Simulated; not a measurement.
**HfN (Fm-3m): phonons and vibrational spectra**

It takes space group Fm-3m (No. 225, cubic). The conventional cell has a = 4.501 Å, b = 4.501 Å, c = 4.501 Å, α = 90.00°, β = 90.00°, γ = 90.00°. Nearest to Hf lie 6 N at 2.25 Å. Nearest to N lie 6 Hf at 2.25 Å. Farther neighbours and most contacts between anions are not listed.

```yaml
method: DFT PBEsol, scalar-relativistic, plane waves, PAW
program: unnamed code
settings_of_one_run: cutoff 420 eV, 20×20×20 k-mesh, Methfessel-Paxton occupations, smearing width 0.2 eV
cost: 3 runs, 68 s in all on 4 threads of Arm Neoverse N1, shared host (the runs of this entry)
notes: The database entry behind the starting cell differs from later determinations by our own check (about 0.3 % short). With no gap, or one that is small against the smearing, the frequencies hang on the k mesh and the smearing, most of all near Kohn anomalies. The phonon runs are without spin polarisation, although the cell has an odd electron count. Spin-orbit coupling is left out, which can matter for the heavy elements here. These are harmonic frequencies at zero temperature: anharmonic shifts, linewidths and thermal expansion are left out.
space_group_after_relaxation_within_0p01_a: Fm-3m
volume_per_atom: 11.4 Å³
electronic_character: no gap on this mesh
highest_optical_mode_at_the_zone_centre_no_lo_to_term: 503 cm⁻¹
lowest_optical_zone_centre_mode: 503 cm⁻¹
imaginary_modes_at_gamma_the_only_wavevector_solved: none
```

The structure is stable against zone-centre distortions, since no mode there is imaginary; other wavevectors were not solved, so zone-boundary instabilities are untested. The optical modes at Γ form one degenerate level at 503 cm⁻¹.

[Logs are printed without paths, hosts, clocks, repeated set-up lines and the standing remarks that a program may print on its own settings, such as how far it seeks lower states.]

[Hosts, paths, dates, database ids (printed as entryN), source tags and the programs' standing remarks are cut or masked in the printed files.]
